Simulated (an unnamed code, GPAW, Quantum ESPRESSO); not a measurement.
# Bands by layer and vacuum level of the (111) face of bcc Li (12-atom slab), part 6 of 6

How far below the vacuum do the levels of the (111) face of bcc Li (12-atom slab) lie, and where along the normal do they sit?

unnamed code, Quantum ESPRESSO 7.5 and GPAW 26.7.0; DFT, PBE, plane-wave PAW, default files, scalar-relativistic (the session's first sound run).

So far, work function, upper face (eV): step 3 (relaxing the atoms, PBE) 2.93; step 4 (bands by layer, PBE) 2.91; step 6 (Quantum ESPRESSO: planar potential) 2.91.

**9. GPAW, plane waves**

This step: DFT, PBE, PAW datasets of GPAW, plane waves, scalar-relativistic (GPAW 26.7.0).

GPAW, with its own PAW datasets and plane waves, is a further check on the main run's cell.

Input file run.py:

```python
import json
import numpy as np
from ase import Atoms
from ase.parallel import paropen
from gpaw import GPAW, PW, FermiDirac, Mixer, MixerDif, setup_paths

atoms = Atoms(['Li', 'Li', 'Li', 'Li', 'Li', 'Li', 'Li', 'Li', 'Li', 'Li', 'Li', 'Li'],
              cell=[[4.9629, 0.0, 0.0], [2.48145, 4.297997, 0.0], [0.0, 0.0, 24.143524]],
              scaled_positions=[[0.0, -0.0, 0.727203], [0.333333, 0.333333, 0.680703], [0.666667, 0.666667, 0.649967], [-0.0, 0.0, 0.605477], [0.333333, 0.333333, 0.562939], [0.666667, 0.666667, 0.52098], [0.0, 0.0, 0.47902], [0.333333, 0.333333, 0.437061], [0.666667, 0.666667, 0.394523], [0.0, -0.0, 0.350033], [0.333333, 0.333333, 0.319297], [0.666667, 0.666667, 0.272797]],
              pbc=(True, True, True))
params = dict(mode=PW(500),
              xc='PBE',
              kpts={'size': (12, 12, 1), 'gamma': True},
              occupations=FermiDirac(0.05),
              nbands=-17,
              maxiter=200,
              txt='gs.txt',
              mixer=Mixer(0.05, 8, 80))
atoms.calc = calc = GPAW(**params)
atoms.get_potential_energy()
ef = calc.get_fermi_level()
nk, ns = len(calc.get_ibz_k_points()), calc.get_number_of_spins()
out = dict(free=atoms.get_potential_energy(force_consistent=True), ef=ef, nel=calc.get_number_of_electrons(), cell=atoms.cell[:], frac=atoms.get_scaled_positions(wrap=False),
           eig=[[calc.get_eigenvalues(k, s) for k in range(nk)] for s in range(ns)], forces=atoms.get_forces(apply_constraint=False))
out['v'] = calc.get_electrostatic_potential().mean(axis=(0, 1))
out['site_potential'] = calc.get_atomic_electrostatic_potentials()
dos = calc.dos(shift_fermi_level=False)
e = ef + np.arange(-30, 12, 0.05)
out['e'], out['dos'] = e - ef, dos.raw_dos(e, width=0.15)
kpts = [[-0.333333, 0.333333, 0.0], [-0.375, 0.3125, 0.0], [-0.416667, 0.291667, 0.0], [-0.458333, 0.270833, 0.0], ..., [-0.354167, 0.291667, 0.0]]  # list cut here
bands = calc.fixed_density(kpts=kpts, symmetry='off', txt='bands.txt', convergence={'bands': -4})
out['band_e'] = [[bands.get_eigenvalues(k, s) for k in range(len(kpts))] for s in range(ns)]
bands.write('bands.gpw', mode='all')
with paropen('out.json', 'w') as f:
    json.dump(out, f, default=lambda a: a.tolist())
```

Run with:

```console
$ OMP_NUM_THREADS=1 mpirun -n 4 gpaw python run.py > run.log
```

Numbers of over 12 decimals in the logs are rounded to 6 here.

What it wrote:

```text
__  _  _
 | _ |_)|_||  |
 |__||  | ||/\| - 26.7.0

units:  Angstrom and eV
cores:  4
OpenMP: True

Versions:

Paths:

Git-hashes:

OMP_NUM_THREADS: 1

Environment variables:
  GPAW_CPUPY:          False
  GPAW_DEBUG:          False
  GPAW_MPI_BACKEND:    cgpaw
  GPAW_MPI_OPTIONS:    None
  GPAW_NO_C_EXTENSION: False
  GPAW_NO_GPU_MPI:     False
  GPAW_TRACE:          False
  GPAW_USE_GPUS:       False

Input parameters:
  mode=PW(ecut=500.0),
  kpts=MonkhorstPack(size=(12, 12, 1), gamma=True),
  maxiter=200,
  mixer=Pulay(name='pulay', nmaxold=8, beta=0.05, weight=80, sigma=0.015, g_ss=None),
  nbands=-17,
  occupations=Occupations(name='fermi-dirac', width=0.05, fixmagmom=False),
  xc=XC(name='PBE')

Diagonalizing LCAO Hamiltonian
Converting LCAO to pw mode

       Li
              Li     Li

       Li     Li
                     Li

       Li
              Li     Li

       Li     Li
                     Li

Atoms  # Å, Bohr magnetons
|    | symbol |        x |        y |         z |    initial magnetic moments |
|----|--------|----------|----------|-----------|-----------------------------|
|  0 |     Li | 0.000000 | 0.000000 | 17.557243 | ( 0.0000,  0.0000,  0.0000) |
|  1 |     Li | 2.481448 | 1.432664 | 16.434569 | ( 0.0000,  0.0000,  0.0000) |
|  2 |     Li | 4.962902 | 2.865333 | 15.692494 | ( 0.0000,  0.0000,  0.0000) |
|  3 |     Li | 0.000000 | 0.000000 | 14.618348 | ( 0.0000,  0.0000,  0.0000) |
|  4 |     Li | 2.481448 | 1.432664 | 13.591331 | ( 0.0000,  0.0000,  0.0000) |
|  5 |     Li | 4.962902 | 2.865333 | 12.578293 | ( 0.0000,  0.0000,  0.0000) |
|  6 |     Li | 0.000000 | 0.000000 | 11.565231 | ( 0.0000,  0.0000,  0.0000) |
|  7 |     Li | 2.481448 | 1.432664 | 10.552193 | ( 0.0000,  0.0000,  0.0000) |
|  8 |     Li | 4.962902 | 2.865333 |  9.525176 | ( 0.0000,  0.0000,  0.0000) |
|  9 |     Li | 0.000000 | 0.000000 |  8.451030 | ( 0.0000,  0.0000,  0.0000) |
| 10 |     Li | 2.481448 | 1.432664 |  7.708955 | ( 0.0000,  0.0000,  0.0000) |
| 11 |     Li | 4.962902 | 2.865333 |  6.586281 | ( 0.0000,  0.0000,  0.0000) |

Unit cell  # Å
| periodic |        x |        y |         z |   lengths |    angles |
|----------|----------|----------|-----------|-----------|-----------|
|      yes | 4.962900 | 0.000000 |  0.000000 |  4.962900 | 90.000000 |
|      yes | 2.481450 | 4.297997 |  0.000000 |  4.962900 | 90.000000 |
|      yes | 0.000000 | 0.000000 | 24.143524 | 24.143524 | 59.999997 |

Number of symmetries: 1
Symmetry operations  # r_c * U_cc + t_c -> r_c
|   | kind |            matrix            |
|---|------|------------------------------|
| 0 |  E   |  1, 0, 0,  0, 1, 0,  0, 0, 1 |

BZ-sampling:
  Number of BZ points: 144
  Number of IBZ points: 74

  Monkhorst-Pack size: [12, 12, 1]
  Monkhorst-Pack shift: [0.041667, 0.041667, 0.0]

K-points  # in reciprocal-cell coordinates
|     |                                coordinates |     weight |
|-----|--------------------------------------------|------------|
|   0 | ( -0.00000000,  -0.00000000,   0.00000000) | 0.00694444 |
|   1 | ( -0.00000000,   0.08333333,   0.00000000) | 0.01388889 |
|   2 | ( -0.00000000,   0.16666667,   0.00000000) | 0.01388889 |
|   3 | ( -0.00000000,   0.25000000,   0.00000000) | 0.01388889 |
|   4 | ( -0.00000000,   0.33333333,   0.00000000) | 0.01388889 |
|   5 | ( -0.00000000,   0.41666667,   0.00000000) | 0.01388889 |
|   6 | ( -0.00000000,   0.50000000,   0.00000000) | 0.00694444 |
|   7 | (  0.08333333,  -0.41666667,   0.00000000) | 0.01388889 |
|   8 | (  0.08333333,  -0.33333333,   0.00000000) | 0.01388889 |
|   9 | (  0.08333333,  -0.25000000,   0.00000000) | 0.01388889 |
| ... |                                            |            |
|  73 | (  0.50000000,   0.50000000,   0.00000000) | 0.00694444 |

Plane wave coefficients: 13149
Cutoff: 500.0 eV

Spin-components: 1 (collinear spins)
Bands:           23
Projectors:      36
Spin-degeneracy: 2
Datatype:        complex128

  Storage: CPU
  Wave functions: 353_226_272 bytes (88_306_568 per core)
  Projectors: 291_795_616 bytes (72_948_904 per core)

Parallelization:
  kpt:    4
  domain: 1
  band:   1

Density:
  Valence electrons: 12.0
  Components: 1
  Grid points: [ 27  27 125]
  Charge: 0.0  # |e|

Potential:
  Grid points: [ 27  27 125]

species:
  Li:
    name:    Lithium
    Z:       3.0
    valence: 1
    core:    2
    charge:  0.0  # [|e|]
    file:    Li.PBE.gz
    compensation charges:
      type: gauss
      rc: 0.33  # [Å]
      lmax: 2
    cutoffs:
      filter: 1.91  # [Å]
      core: 2.55  # [Å]
    projectors
    | kind |    occ | energy [eV] | rcut [Å] |
    |------|--------|-------------|----------|
    |   2s |  1.000 |      -2.874 |    1.058 |
    |   2p |  0.000 |      -1.090 |    1.058 |
    |    s |        |      24.337 |    1.058 |

    Using partial waves for Li as LCAO basis

Reference energy: -2433.453843  # eV

eigensolver:
  PPCG
  Converge bands: occupied
  niter=2

density mixing:
  Pulay-Mixer
  Linear mixing parameters: 0.05
  Old densities: 8
  Fourier metric: weight=80, sigma=0.015

occupation numbers:
  Fermi-Dirac:
    width: 0.0500  # eV

poisson solver:
  ecut: 4000.0  # eV

xc functional:
  name: PBE with 2 nearest neighbor stencil

convergence criteria:
- Maximum [total energy] change in last 3 cyles: 0.0005 eV / valence electron
- Maximum integral of absolute [dens]ity change: 0.0001 electrons / valence electron
- Maximum integral of absolute [eigenst]ate change: 4e-08 eV^2 / valence electron
maximum number of iterations: 200

SCF iterations
|iter     |      energy | eigst |  dens |
|---------|-------------|-------|-------|
|iter:   1|  -22.516456 | -0.15 |       |
|iter:   2|  -21.867411 | -1.26 | -0.63 |
|iter:   3|  -21.637881 | -2.68 | -0.80 |
|iter:   4|  -21.457043 | -3.05 | -0.90 |
|iter:   5|  -21.398706 | -3.58 | -1.11 |
|iter:   6|  -21.397804 | -3.52 | -1.24 |
|iter:   7|  -21.397599c| -3.59 | -1.33 |
|iter:   8|  -21.380308 | -4.06 | -1.41 |
|iter:   9|  -21.377293 | -4.43 | -1.79 |
|iter:  10|  -21.377257c| -5.90 | -2.65 |
|iter:  11|  -21.377059c| -6.02 | -2.65 |
|iter:  12|  -21.377045c| -7.27 | -3.24 |
|iter:  13|  -21.377044c| -7.62c| -3.42 |
|iter:  14|  -21.377037c| -8.08c| -3.50 |
|iter:  15|  -21.377033c| -7.19 | -3.59 |
|iter:  16|  -21.377032c| -8.06c| -4.29c|

Converged in 16 steps
Energy contributions relative to reference atoms: (reference = -2433.453843)

Energy contributions:
  Kinetic:          16.730858
  Coulomb:         -15.154673
  Zero:             -0.075345
  External:          0.000000
  Xc:              -22.853856
  Entropy:          -0.048031
  Spinorbit:         0.000000
  ----------------------------
  Free energy:     -21.401048
  Extrapolated:    -21.377032

dipole moment: (-17.112375, -9.879833, 0.000214)  # |e|*Ang

Fermi level: -1.259
Eigenvalues  # (at kpt = [-0.000, -0.000, 0.000])
| band index |      eig [eV] | occ [0-2] |
|------------|---------------|-----------|
|          0 |        -4.607 |     2.000 |
|          1 |        -4.201 |     2.000 |
|          2 |        -3.449 |     2.000 |
|          3 |        -2.514 |     2.000 |
|          4 |        -1.541 |     1.993 |
|          5 |        -0.453 |     0.000 |
|          6 |         0.523 |     0.000 |
|          7 |         1.089 |     0.000 |
|          8 |         1.089 |     0.000 |
|          9 |         1.192 |     0.000 |
|         10 |         1.192 |     0.000 |
|         11 |         1.522 |     0.000 |
|         12 |         1.522 |     0.000 |
|        ... |               |           |
|         22 |         3.299 |     0.000 |

No gap
No difference between direct/indirect transitions

Forces  # eV/Ang
|        x |        y |        z |
|----------|----------|----------|
| -0.00000 | -0.00000 | -0.01938 |  # Li   0
|  0.00001 |  0.00000 | -0.00706 |  # Li   1
| -0.00001 | -0.00000 | -0.00635 |  # Li   2
| -0.00000 | -0.00000 |  0.00435 |  # Li   3
|  0.00000 |  0.00000 | -0.10294 |  # Li   4
| -0.00000 | -0.00000 |  0.04526 |  # Li   5
| -0.00000 | -0.00000 | -0.04525 |  # Li   6
|  0.00000 |  0.00000 |  0.10295 |  # Li   7
| -0.00000 | -0.00000 | -0.00435 |  # Li   8
| -0.00000 | -0.00000 |  0.00635 |  # Li   9
|  0.00000 |  0.00000 |  0.00706 |  # Li  10
| -0.00000 | -0.00000 |  0.01937 |  # Li  11

  Forces:   0.674  # ╸

Max RSS: 569.926  # MiB
```

This step gave:

* free energy: -21.40 eV
* Fermi energy: -1.259 eV
* DOS at the Fermi level: 5.976 states/eV/cell

A(k,E), total over k along the path and E. Zero: Fermi level.

Ten even steps from '0' (0.02 eV⁻¹) to '9' (7.85 eV⁻¹), each cell a mean:
```
111222235566456555555444432111
111112333478997654333333321111
333333323336764333433222223333
111232233455345543233333322111
333222334531112444433222333333
433343455321112244443443333334
344445542100000113433344454333
444564211111111111233332234544
556422211100000111223333333455
653221111111111111112333344456
122211111111111111111234433221
000122111111111111122211000000
000001222221112222211000000000
000000001111221111000000000000
000000000000000000000000000000
000000000000000000000000000000
000000000000000000000000000000
000000000000000000000000000000
000000000000000000000000000000
000000000000000000000000000000
000000000000000000000000000000
000000000000000000000000000000
```
Columns: k along the path (Å⁻¹) from 0 to 2.00; rows upwards: E (eV) from -7.7 to 3.60.

Peaks of A(k,E) at the labelled points: for each region the eleven nearest the zero at most, each over 6 % of that point's highest, and the highest may be left out; weight and spread sum the levels within three half widths or 0.3 eV, so near peaks share levels. Peaks of the spectral function, the first 40 of 64 rows:

| point | weight on | E (eV) | A (1/eV) | weight near the peak | rms spread of levels (eV) |
| --- | --- | --- | --- | --- | --- |
| K | total | -1.3 | 5.931 | 6 | 0.204 |
| K | total | -0.92 | 6.105 | 6 | 0.204 |
| K | total | -0.14 | 5.428 | 3 | 0.018 |
| K | total | 0.72 | 4.162 | 3 | 0.157 |
| K | total | 1.38 | 2.53 | 2 | 0.183 |
| K | total | 2.38 | 3.458 | 2 | 0 |
| K | top | -1.26 | 1.025 | 1.302 | 0.191 |
| K | top | -0.9 | 1.643 | 1.302 | 0.191 |
| K | top | -0.14 | 1.51 | 0.84 | 0.017 |
| K | top | 0.74 | 1.109 | 0.867 | 0.165 |
| K | top | 1.02 | 1.027 | 1.202 | 0.285 |
| K | top | 1.38 | 0.844 | 0.712 | 0.182 |
| K | top | 2.38 | 1.49 | 0.884 | 0 |
| K | middle | -1.3 | 2.991 | 2.342 | 0.181 |
| K | middle | -0.12 | 2.167 | 1.232 | 0.018 |
| K | middle | 0.72 | 1.598 | 1.009 | 0.12 |
| K | middle | 2.36 | 0.257 | 0.111 | 0 |
| Γ | total | -3.32 | 2.005 | 2 | 0.203 |
| Γ | total | -2.96 | 2.074 | 2 | 0.203 |
| Γ | total | -2.2 | 1.869 | 1 | 0 |
| Γ | total | -1.26 | 1.829 | 1 | 0 |
| Γ | total | -0.28 | 1.838 | 1 | 0 |
| Γ | total | 0.8 | 1.94 | 1 | 0 |
| Γ | total | 1.82 | 2.699 | 3 | 0.267 |
| Γ | total | 2.44 | 7.951 | 10 | 0.231 |
| Γ | total | 2.84 | 9.932 | 10 | 0.231 |
| Γ | top | -2.94 | 0.569 | 0.429 | 0.186 |
| Γ | top | -2.2 | 0.576 | 0.316 | 0 |
| Γ | top | -1.26 | 0.525 | 0.286 | 0 |
| Γ | top | -0.28 | 0.577 | 0.319 | 0 |
| Γ | top | 0.8 | 0.654 | 0.355 | 0 |
| Γ | top | 1.8 | 0.727 | 0.634 | 0.283 |
| Γ | top | 2.84 | 2.65 | 2.321 | 0.212 |
| Γ | middle | -3.34 | 1.025 | 0.783 | 0.176 |
| Γ | middle | -2.2 | 0.641 | 0.349 | 0 |
| Γ | middle | -1.26 | 0.606 | 0.336 | 0 |
| Γ | middle | -0.28 | 0.412 | 0.21 | 0 |
| Γ | middle | 0.8 | 0.514 | 0.256 | 0 |
| Γ | middle | 2.4 | 3.534 | 3.14 | 0.217 |
| M | total | -1.78 | 4.009 | 4 | 0.202 |

The planar mean, electrostatic potential oscillates, so the rows of the table below give means over windows of 0.97 Å about each position, cut where the curve ends. Its maxima inside the range that stand out by 2 % of the span (Å: eV): 7.15: -0.0452, 9.08: 0.0669, 10.04: 0.0799, 11.01: -0.00711, 12.07: -0.0123, 13.13: -0.00710, 14.10: 0.0799, 15.07: 0.0670, 17.00: -0.0452. Its minima: 6.66: -0.269, 7.92: -0.837, 9.56: -0.243, 10.53: -0.308, 11.59: -0.347, 12.55: -0.347, 13.62: -0.308, 14.58: -0.243, 16.22: -0.837, 17.48: -0.269.

From the Fermi level. Table of planar mean, electrostatic potential by z; means over each step:

z (Å), planar mean, electrostatic potential (eV) and a bar from the least value:
```
     0.48       2.91 ##############################
     1.46       2.91 ##############################
     2.43       2.91 ##############################
     3.40       2.89 ##############################
     4.37       2.79 #############################
     5.34       2.26 #########################
     6.31       0.46 ##########
     7.28      -0.31 ####
     8.25      -0.71 
     9.21      -0.10 #####
    10.19      -0.10 #####
    11.16      -0.16 #####
    12.12      -0.17 #####
    13.10      -0.16 #####
    14.07      -0.09 #####
    15.04      -0.12 #####
    16.01      -0.76 
    16.98      -0.25 ####
    17.95       0.68 ############
    18.92       2.36 ##########################
    19.89       2.81 #############################
    20.86       2.89 ##############################
    21.83       2.91 ##############################
    22.80       2.91 ##############################
    23.77       2.91 ##############################
```

DOS against E, zero at the Fermi level; read off at these points:

| E (eV) | DOS (states/eV/cell) |
| --- | --- |
| -4.65 | 0 |
| -4.35 | 0 |
| -4.05 | 0 |
| -3.85 | 0 |
| -3.55 | 0.034 |
| -3.25 | 0.968 |
| -2.95 | 1.70 |
| -2.65 | 2.27 |
| -2.45 | 2.46 |
| -2.15 | 3.40 |
| -1.85 | 3.45 |
| -1.75 | 4.02 |
| -1.55 | 3.05 |
| -1.25 | 4.64 |
| -1.05 | 4.21 |
| -0.75 | 4.96 |
| -0.45 | 4.65 |
| -0.15 | 6.37 |
| -0.05 | 6.16 |
| 0.05 | 6.00 |
| 0.35 | 6.79 |
| 0.55 | 7.34 |
| 0.65 | 6.61 |
| 0.95 | 6.80 |
| 1.25 | 5.93 |
| 1.35 | 5.95 |
| 1.45 | 4.91 |
| 1.75 | 6.00 |
| 2.05 | 3.82 |
| 2.35 | 6.36 |
| 2.45 | 7.38 |
| 2.65 | 4.85 |
| 2.85 | 4.39 |
| 3.15 | 4.90 |
| 3.45 | 9.08 |

**10. The programs side by side**

Same cell, functional and SCF mesh; potentials, basis and cutoffs are each program's own. Levels count from each run's own zero.

| quantity | unnamed code | QE | GPAW |
| --- | --- | --- | --- |
| work function, upper face (eV) | 2.91 | 2.91 | 2.91 |
| level at K (eV) | -0.90 | -0.90 | -0.90 |
| level at K (eV) | -0.14 | -0.14 | -0.14 |
| level at K (eV) | -0.10 | -0.10 | -0.10 |
| level at K (eV) | 0.72 | 0.72 | 0.72 |
| level at Γ (eV) | -1.25 | -1.25 | -1.25 |
| level at Γ (eV) | -0.28 | -0.28 | -0.28 |
| level at Γ (eV) | 0.81 | 0.81 | 0.81 |
| level at Γ (eV) | 1.78 | 1.79 | 1.78 |
| level at M (eV) | -0.63 | -0.63 | -0.63 |
| level at M (eV) | 0.17 | 0.17 | 0.17 |
| level at M (eV) | 0.41 | 0.41 | 0.41 |
| level at M (eV) | 0.41 | 0.41 | 0.41 |

**11. Summary of results**

```
work function          : 2.91 eV
states held at the top : 2.37 eV at K (44 % on each face)
```

The Fermi level of the (111) face of bcc Li (12-atom slab) lies 2.91 eV below the vacuum. 1 level of weight over 0.3 between −3.0 and 3.0 eV at the labelled points keeps to the outer layers (over 36 % in the top region, under 6 % in the middle), as surface states do; it lies at 2.37 eV (K), an empty state that only inverse or two-photon photoemission would see. The plane-wave programs agree on the work function, upper face to 0.01 eV. Over the 12 levels in this table, those of QE differ from the unnamed code's by 0.001 eV on average and 0.006 eV at most, matching each to the nearest level within 0.3 eV. Over the 12 levels in this table, those of GPAW differ from the unnamed code's by 0.001 eV on average and 0.002 eV at most, matching each to the nearest level within 0.3 eV. The slab's own atoms span 11.0 Å, so bulk bands appear as a few quantum-well levels, and states of the two faces can mix.

[Logs are printed without paths, hosts, clocks, repeated set-up lines and the standing remarks that a program may print on its own settings, such as how far it seeks lower states.]

[Hosts, paths, dates, database ids (printed as entryN), source tags and the programs' standing remarks are cut or masked in the printed files.]

[Maps of the electrostatic potential energy from the unnamed code leave out the sawtooth potential of an applied field or a dipole correction, so their vacuum need not be flat; work functions include it.]
